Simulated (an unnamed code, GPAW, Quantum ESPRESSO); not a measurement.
# Angle-resolved view of monolayer AlCl3, part 3 of 8

Aim: the bands that angle-resolved photoemission would see on monolayer AlCl3, and the vacuum level.

unnamed code, Quantum ESPRESSO 7.5 and GPAW 26.7.0; DFT, PBEsol, plane-wave PAW, default files, scalar-relativistic (the session's first sound run).

So far, gap on the k-mesh (eV): step 3 (relaxation) 5.65; step 4 (layer-resolved bands, DOS and potential) 5.55.

### 5. The same cell in Quantum ESPRESSO

This step: DFT, PBEsol, plane waves, ultrasoft GBRV pseudopotentials, scalar-relativistic (Quantum ESPRESSO 7.5).

The main run's cell is run in Quantum ESPRESSO, with other potentials, to see which digits hang on the program.

The input, scf.in:

```
&control
  calculation = 'scf'
  prefix = 'pes'
  outdir = './tmp'
  pseudo_dir = './pp'
  tprnfor = .true.
/
&system
  ibrav = 0
  nat = 8
  ntyp = 2
  ecutwfc = 40.0
  ecutrho = 200.0
  occupations = 'smearing'
  nbnd = 32
  smearing = 'fd'
  degauss = 0.00147
/
&electrons
  conv_thr = 8e-09
  mixing_beta = 0.3
  electron_maxstep = 120
  mixing_mode = 'local-TF'
/
ATOMIC_SPECIES
Cl 35.4500 cl_pbesol_v1.4.uspp.F.UPF
Al 26.9815 al_pbesol_v1.uspp.F.UPF
CELL_PARAMETERS angstrom
 5.909952453 0.000000000 0.000000000
 -2.950927294 5.120504478 0.000000000
 0.000000000 0.000000000 17.642618353
ATOMIC_POSITIONS crystal
Cl 0.816239793 0.816239793 0.575305317
Cl 0.532364194 0.174507893 0.575200777
Cl 0.174507893 0.532364194 0.575200777
Al 0.841002470 0.507887932 0.500000000
Al 0.507887932 0.841002470 0.500000000
Cl 0.174382510 0.816526208 0.424799223
Cl 0.816526208 0.174382510 0.424799223
Cl 0.532650609 0.532650609 0.424694683
K_POINTS automatic
6 6 1 0 0 0
```

Launch:

```bash
OMP_NUM_THREADS=1 mpirun -n 8 pw.x -nk 4 -in scf.in > scf.out
```

What it wrote:

```text
Program PWSCF v.7.5 starts

     This program is part of the open-source Quantum ESPRESSO suite
     for quantum simulation of materials; please cite
         "P. Giannozzi et al., J. Phys.:Condens. Matter 21 395502 (2009);
         "P. Giannozzi et al., J. Phys.:Condens. Matter 29 465901 (2017);
         "P. Giannozzi et al., J. Chem. Phys. 152 154105 (2020);
          URL
     in publications or presentations arising from this work. More details at

     Parallel version (MPI & OpenMP), running on       8 processor cores
     Number of MPI processes:                 8
     Threads/MPI process:                     1

     MPI processes distributed on     1 nodes
     126884 MiB available memory on the printing compute node when the environment starts

     Current dimensions of program PWSCF are:
     Max number of different atomic species (ntypx) = 10
     Max number of k-points (npk) =  40000
     Max angular momentum in pseudopotentials (lmaxx) =  4

     K-points division:     npool     =       4
     R & G space division:  proc/nbgrp/npool/nimage =       2
     Subspace diagonalization in iterative solution of the eigenvalue problem:
     a serial algorithm will be used

     Parallelization info
     --------------------
     sticks:   dense  smooth     PW     G-vecs:    dense   smooth      PW
     Min         861     690    210                86049    61569    9936
     Max         862     691    211                86060    61570    9941
     Sum        1723    1381    421               172109   123139   19877

     Using Slab Decomposition

     bravais-lattice index     =            0
     lattice parameter (alat)  =      11.1682  a.u.
     unit-cell volume          =    3602.9346 (a.u.)^3
     number of atoms/cell      =            8
     number of atomic types    =            2
     number of electrons       =        48.00
     number of Kohn-Sham states=           32
     kinetic-energy cutoff     =      40.0000  Ry
     charge density cutoff     =     200.0000  Ry
     scf convergence threshold =      8.0E-09
     mixing beta               =       0.3000
     number of iterations used =            8  local-TF  mixing
     Exchange-correlation= SLA  PW   PSX  PSC
                           (   1   4  10   8   0   0   0)

     celldm(1)=  11.168192  celldm(2)=   0.000000  celldm(3)=   0.000000
     celldm(4)=   0.000000  celldm(5)=   0.000000  celldm(6)=   0.000000

     crystal axes: (cart. coord. in units of alat)
               a(1) = (   1.000000   0.000000   0.000000 )
               a(2) = (  -0.499315   0.866421   0.000000 )
               a(3) = (   0.000000   0.000000   2.985239 )

     reciprocal axes: (cart. coord. in units 2 pi/alat)
               b(1) = (  1.000000  0.576296 -0.000000 )
               b(2) = (  0.000000  1.154174  0.000000 )
               b(3) = (  0.000000 -0.000000  0.334982 )

     PseudoPot. # 1 for Cl read from file:
     ./pp/cl_pbesol_v1.4.uspp.F.UPF
     Pseudo is Ultrasoft + core correction, Zval =  7.0
     Generated by new atomic code, or converted to UPF format
     Using radial grid of  909 points,  6 beta functions with:
                l(1) =   0
                l(2) =   0
                l(3) =   1
                l(4) =   1
                l(5) =   2
                l(6) =   2
     Q(r) pseudized with  8 coefficients,  rinner =    1.300   1.300   1.300
                                                       1.300   1.300

     PseudoPot. # 2 for Al read from file:
     ./pp/al_pbesol_v1.uspp.F.UPF
     Pseudo is Ultrasoft + core correction, Zval =  3.0
     Generated by new atomic code, or converted to UPF format
     Using radial grid of  893 points,  3 beta functions with:
                l(1) =   0
                l(2) =   1
                l(3) =   2
     Q(r) pseudized with  8 coefficients,  rinner =    0.900   0.900   0.900
                                                       0.900   0.900

     atomic species   valence    mass     pseudopotential
     Cl                7.00    35.45000     Cl( 1.00)
     Al                3.00    26.98150     Al( 1.00)

     No symmetry found

   Cartesian axes

     site n.     atom                  positions (alat units)
         1        Cl     tau(   1) = (   0.4086791   0.7072070   1.7174237  )
         2        Cl     tau(   2) = (   0.4452298   0.1511972   1.7171116  )
         3        Cl     tau(   3) = (  -0.0913095   0.4612513   1.7171116  )
         4        Al     tau(   4) = (   0.5874065   0.4400446   1.4926193  )
         5        Al     tau(   5) = (   0.0879629   0.7286619   1.4926193  )
         6        Cl     tau(   6) = (  -0.2333212   0.7074551   1.2681270  )
         7        Cl     tau(   7) = (   0.7294544   0.1510886   1.2681270  )
         8        Cl     tau(   8) = (   0.2666902   0.4614995   1.2678150  )

     number of k points=    20  Fermi-Dirac smearing, width (Ry)=  0.0015
                       cart. coord. in units 2pi/alat
        k(    1) = (   0.0000000   0.0000000   0.0000000), wk =   0.0555556
        k(    2) = (   0.0000000   0.1923623   0.0000000), wk =   0.1111111
        k(    3) = (   0.0000000   0.3847246   0.0000000), wk =   0.1111111
        k(    4) = (   0.0000000  -0.5770869   0.0000000), wk =   0.0555556
        k(    5) = (   0.1666667   0.0960494   0.0000000), wk =   0.1111111
        k(    6) = (   0.1666667   0.2884117   0.0000000), wk =   0.1111111
        k(    7) = (   0.1666667   0.4807740   0.0000000), wk =   0.1111111
        k(    8) = (   0.1666667  -0.4810376   0.0000000), wk =   0.1111111
        k(    9) = (   0.1666667  -0.2886753   0.0000000), wk =   0.1111111
        k(   10) = (   0.1666667  -0.0963129   0.0000000), wk =   0.1111111
        k(   11) = (   0.3333333   0.1920987   0.0000000), wk =   0.1111111
        k(   12) = (   0.3333333   0.3844610   0.0000000), wk =   0.1111111
        k(   13) = (   0.3333333   0.5768234   0.0000000), wk =   0.1111111
        k(   14) = (   0.3333333  -0.3849882   0.0000000), wk =   0.1111111
        k(   15) = (   0.3333333  -0.1926259   0.0000000), wk =   0.1111111
        k(   16) = (   0.3333333  -0.0002636   0.0000000), wk =   0.1111111
        k(   17) = (  -0.5000000  -0.2881481   0.0000000), wk =   0.0555556
        k(   18) = (  -0.5000000  -0.0957858   0.0000000), wk =   0.1111111
        k(   19) = (  -0.5000000   0.0965765   0.0000000), wk =   0.1111111
        k(   20) = (  -0.5000000  -0.8652350   0.0000000), wk =   0.0555556

     Dense  grid:   172109 G-vectors     FFT dimensions: (  54,  54, 160)

     Smooth grid:   123139 G-vectors     FFT dimensions: (  45,  45, 135)

[...]
ethr =  1.23E-06,  avg # of iterations =  6.3

     negative rho (up, down):  8.988E-02 0.000E+00

     total energy              =    -213.45183674 Ry
     estimated scf accuracy    <       0.00014454 Ry

     iteration #  8     ecut=    40.00 Ry     beta= 0.30
     Davidson diagonalization with overlap
     ethr =  3.01E-07,  avg # of iterations =  2.0

     negative rho (up, down):  8.866E-02 0.000E+00

     total energy              =    -213.45192973 Ry
     estimated scf accuracy    <       0.00019244 Ry

     iteration #  9     ecut=    40.00 Ry     beta= 0.30
     Davidson diagonalization with overlap
     ethr =  3.01E-07,  avg # of iterations =  7.1

     negative rho (up, down):  8.994E-02 0.000E+00

     total energy              =    -213.45198256 Ry
     estimated scf accuracy    <       0.00001068 Ry

     iteration # 10     ecut=    40.00 Ry     beta= 0.30
     Davidson diagonalization with overlap
     ethr =  2.23E-08,  avg # of iterations =  4.2

     negative rho (up, down):  8.993E-02 0.000E+00

     total energy              =    -213.45198522 Ry
     estimated scf accuracy    <       0.00002885 Ry

     iteration # 11     ecut=    40.00 Ry     beta= 0.30
     Davidson diagonalization with overlap
     ethr =  2.23E-08,  avg # of iterations =  8.7

     negative rho (up, down):  8.993E-02 0.000E+00

     total energy              =    -213.45199076 Ry
     estimated scf accuracy    <       0.00000021 Ry

     iteration # 12     ecut=    40.00 Ry     beta= 0.30
     Davidson diagonalization with overlap
     ethr =  4.33E-10,  avg # of iterations =  4.0

     negative rho (up, down):  8.976E-02 0.000E+00

     total energy              =    -213.45199150 Ry
     estimated scf accuracy    <       0.00000010 Ry

     iteration # 13     ecut=    40.00 Ry     beta= 0.30
     Davidson diagonalization with overlap
     ethr =  2.18E-10,  avg # of iterations =  2.0

     negative rho (up, down):  8.977E-02 0.000E+00

     total energy              =    -213.45199144 Ry
     estimated scf accuracy    <       0.00000015 Ry

     iteration # 14     ecut=    40.00 Ry     beta= 0.30
     Davidson diagonalization with overlap
     ethr =  2.18E-10,  avg # of iterations =  2.0

     negative rho (up, down):  8.977E-02 0.000E+00

     End of self-consistent calculation

          k = 0.0000 0.0000 0.0000 ( 15463 PWs)   bands (ev):

   -19.2296 -18.1373 -17.8734 -17.8684 -17.5559 -17.5504 -10.0603  -8.7903
    -8.1147  -8.0338  -8.0269  -7.5191  -7.5131  -6.3023  -5.9560  -5.7446
    -5.7413  -5.4338  -5.4248  -5.2193  -4.7734  -4.7671  -4.6610  -4.6581
     0.9614   1.1192   2.5520   2.9530   3.1225   3.8105   3.8166   3.8821

          k = 0.0000 0.1924 0.0000 ( 15397 PWs)   bands (ev):

   -19.1591 -18.0950 -17.9785 -17.9043 -17.5678 -17.5555  -9.9651  -8.8079
    -8.2629  -8.0505  -7.8768  -7.5412  -7.1411  -6.1415  -6.0790  -5.8326
    -5.6956  -5.4446  -5.4258  -5.1635  -5.0924  -4.8765  -4.7518  -4.6631
     1.0219   1.3264   2.8662   2.9285   3.2604   3.6217   3.7671   4.1440

          k = 0.0000 0.3847 0.0000 ( 15385 PWs)   bands (ev):

   -18.9666 -18.2384 -17.9972 -17.9500 -17.6320 -17.5669  -9.7472  -8.8519
    -8.3775  -7.9386  -7.5808  -7.4405  -6.8574  -6.3543  -6.0636  -5.8698
    -5.7478  -5.5210  -5.4529  -5.4338  -5.0997  -4.8932  -4.8267  -4.7388
     1.0171   1.5230   3.0714   3.2353   3.5275   3.6551   3.8483   4.0087

          k = 0.0000-0.5771 0.0000 ( 15380 PWs)   bands (ev):

   -18.7868 -18.4494 -17.9968 -17.8868 -17.7022 -17.5744  -9.6222  -8.8735
    -8.4171  -7.6063  -7.5066  -7.3525  -7.1782  -6.4255  -6.0180  -5.9827
    -5.8828  -5.5241  -5.3804  -5.1926  -5.1694  -5.0823  -4.8814  -4.6197
     0.9017   1.5728   3.1982   3.2889   3.4978   3.6943   3.7585   3.8440

          k = 0.1667 0.0960 0.0000 ( 15397 PWs)   bands (ev):

[...]
k = 0.1667 0.2884 0.0000 ( 15373 PWs)   bands (ev):

[...]
k = 0.1667 0.4808 0.0000 ( 15396 PWs)   bands (ev):

[...]
k = 0.1667-0.4810 0.0000 ( 15398 PWs)   bands (ev):

[...]
k = 0.1667-0.2887 0.0000 ( 15377 PWs)   bands (ev):

[...]
k = 0.1667-0.0963 0.0000 ( 15407 PWs)   bands (ev):

[...]
k = 0.3333 0.1921 0.0000 ( 15385 PWs)   bands (ev):

[...]
k = 0.3333 0.3845 0.0000 ( 15396 PWs)   bands (ev):

[...]
k = 0.3333 0.5768 0.0000 ( 15433 PWs)   bands (ev):

[...]
k = 0.3333-0.3850 0.0000 ( 15404 PWs)   bands (ev):

[...]
k = 0.3333-0.1926 0.0000 ( 15390 PWs)   bands (ev):

[...]
k = 0.3333-0.0003 0.0000 ( 15377 PWs)   bands (ev):

[...]
k =-0.5000-0.2881 0.0000 ( 15380 PWs)   bands (ev):

[...]
k =-0.5000-0.0958 0.0000 ( 15398 PWs)   bands (ev):

[...]
k =-0.5000 0.0966 0.0000 ( 15404 PWs)   bands (ev):

   -18.8011 -18.4046 -18.0356 -17.8884 -17.7055 -17.5626  -9.5460  -8.9397
    -8.3023  -7.9339  -7.5567  -7.2246  -7.0315  -6.4589  -6.3345  -5.8133
    -5.7254  -5.5066  -5.3910  -5.3112  -5.1609  -4.9403  -4.8174  -4.6643
     0.9913   1.3391   2.9917   3.2419   3.5181   3.6618   3.8184   4.0190

          k =-0.5000-0.8652 0.0000 ( 15396 PWs)   bands (ev):

   -18.7804 -18.4580 -17.9964 -17.8799 -17.7099 -17.5722  -9.6219  -8.8705
    -8.4138  -7.6109  -7.5128  -7.3492  -7.1787  -6.4254  -6.0156  -5.9840
    -5.8870  -5.5194  -5.3719  -5.1987  -5.1656  -5.0871  -4.8843  -4.6162
     0.9052   1.5698   3.1993   3.2864   3.4997   3.6974   3.7572   3.8449

     the Fermi energy is    -1.5983 ev

!    total energy              =    -213.45199149 Ry
     estimated scf accuracy    <          6.5E-09 Ry
     smearing contrib. (-TS)   =       0.00000000 Ry
     internal energy E=F+TS    =    -213.45199149 Ry

     The total energy is F=E-TS. E is the sum of the following terms:
     one-electron contribution =    -824.65970202 Ry
     hartree contribution      =     421.65605521 Ry
     xc contribution           =     -64.83159226 Ry
     ewald contribution        =     254.38324758 Ry

     convergence has been achieved in  14 iterations

     negative rho (up, down):  8.977E-02 0.000E+00

     Forces acting on atoms (cartesian axes, Ry/au):

     atom    1 type  1   force =     0.00014710    0.00025454    0.00119150
     atom    2 type  1   force =    -0.00014627   -0.00003022    0.00113908
     atom    3 type  1   force =     0.00004685   -0.00014182    0.00113907
     atom    4 type  2   force =     0.00057774   -0.00033209   -0.00000002
     atom    5 type  2   force =    -0.00057622    0.00033476   -0.00000004
     atom    6 type  1   force =    -0.00005001    0.00014086   -0.00113898
     atom    7 type  1   force =     0.00014700    0.00002690   -0.00113908
     atom    8 type  1   force =    -0.00014620   -0.00025294   -0.00119152

     Total force =     0.003030     Total SCF correction =     0.000125

     XML data file, charge density, pseudopotentials, collected wavefunctions

     Called by init_run:

     Called by electrons:

     Called by c_bands:

     Called by *egterg:

     Called by h_psi:

     General routines

     Parallel routines

=------------------------------------------------------------------------------=
   JOB DONE.
=------------------------------------------------------------------------------=
```

Numbers from this step:

* free energy: -2904.1623 eV
* Fermi energy: -1.598 eV
* gap on the k-mesh: 5.518 eV

### 6. Quantum ESPRESSO: planar potential

pp.x writes the bare plus Hartree potential and average.x takes its planar mean, whose flat part in the vacuum is the vacuum level.

The input, pp.in:

```
&inputpp
  prefix = 'pes'
  outdir = './tmp'
  filplot = 'v.dat'
  plot_num = 11
/
```

The input, average.in:

```
1
v.dat
1.0
400
3
3.779
```

Launch:

```bash
OMP_NUM_THREADS=1 pp.x -in pp.in > pp.out
OMP_NUM_THREADS=1 average.x < average.in > average.out
```

What it wrote:

```text
[banner, memory and clock lines left out]
Program POST-PROC v.7.5 starts

          URL

     ./tmp/pes.save/

     IMPORTANT: XC functional enforced from input :
     Exchange-correlation= PBESOL
                           (   1   4  10   8   0   0   0)
     Any further DFT definition will be discarded
     Please, verify this is what you really want

     G-vector sticks info

     negative rho (up, down):  8.977E-02 0.000E+00

     Calling punch_plot, plot_num =  11
     Writing data to file  v.dat
     Message from routine chdens:
     namelist plot not found or invalid, exiting
```

This step gave:

```yaml
ionisation_potential_upper_face: 7.879 eV
upper_vacuum_level_less_the_lowest_empty_level_kohn_sham_affinity: 2.361 eV
ionisation_potential_lower_face: 7.879 eV
```

From the valence-band maximum. Table of planar mean, electrostatic potential by z:

```csv
z (Å),"planar mean, electrostatic potential (eV)"
0,7.88
1,7.88
2,7.88
3,7.88
4,7.88
5,7.87
6,7.61
7,-0.355
8,-2.88
9,-2.01
10,-10.1
11,5.39
12,7.80
13,7.88
14,7.88
15,7.88
16,7.88
17,7.88
```

(Part 3 of 8 ends here.)

[Logs are printed without paths, hosts, clocks, repeated set-up lines and the standing remarks that a program may print on its own settings, such as how far it seeks lower states.]

[Hosts, paths, dates, database ids (printed as entryN), source tags and the programs' standing remarks are cut or masked in the printed files.]

[Maps of the electrostatic potential energy from the unnamed code leave out the sawtooth potential of an applied field or a dipole correction, so their vacuum need not be flat; work functions include it.]
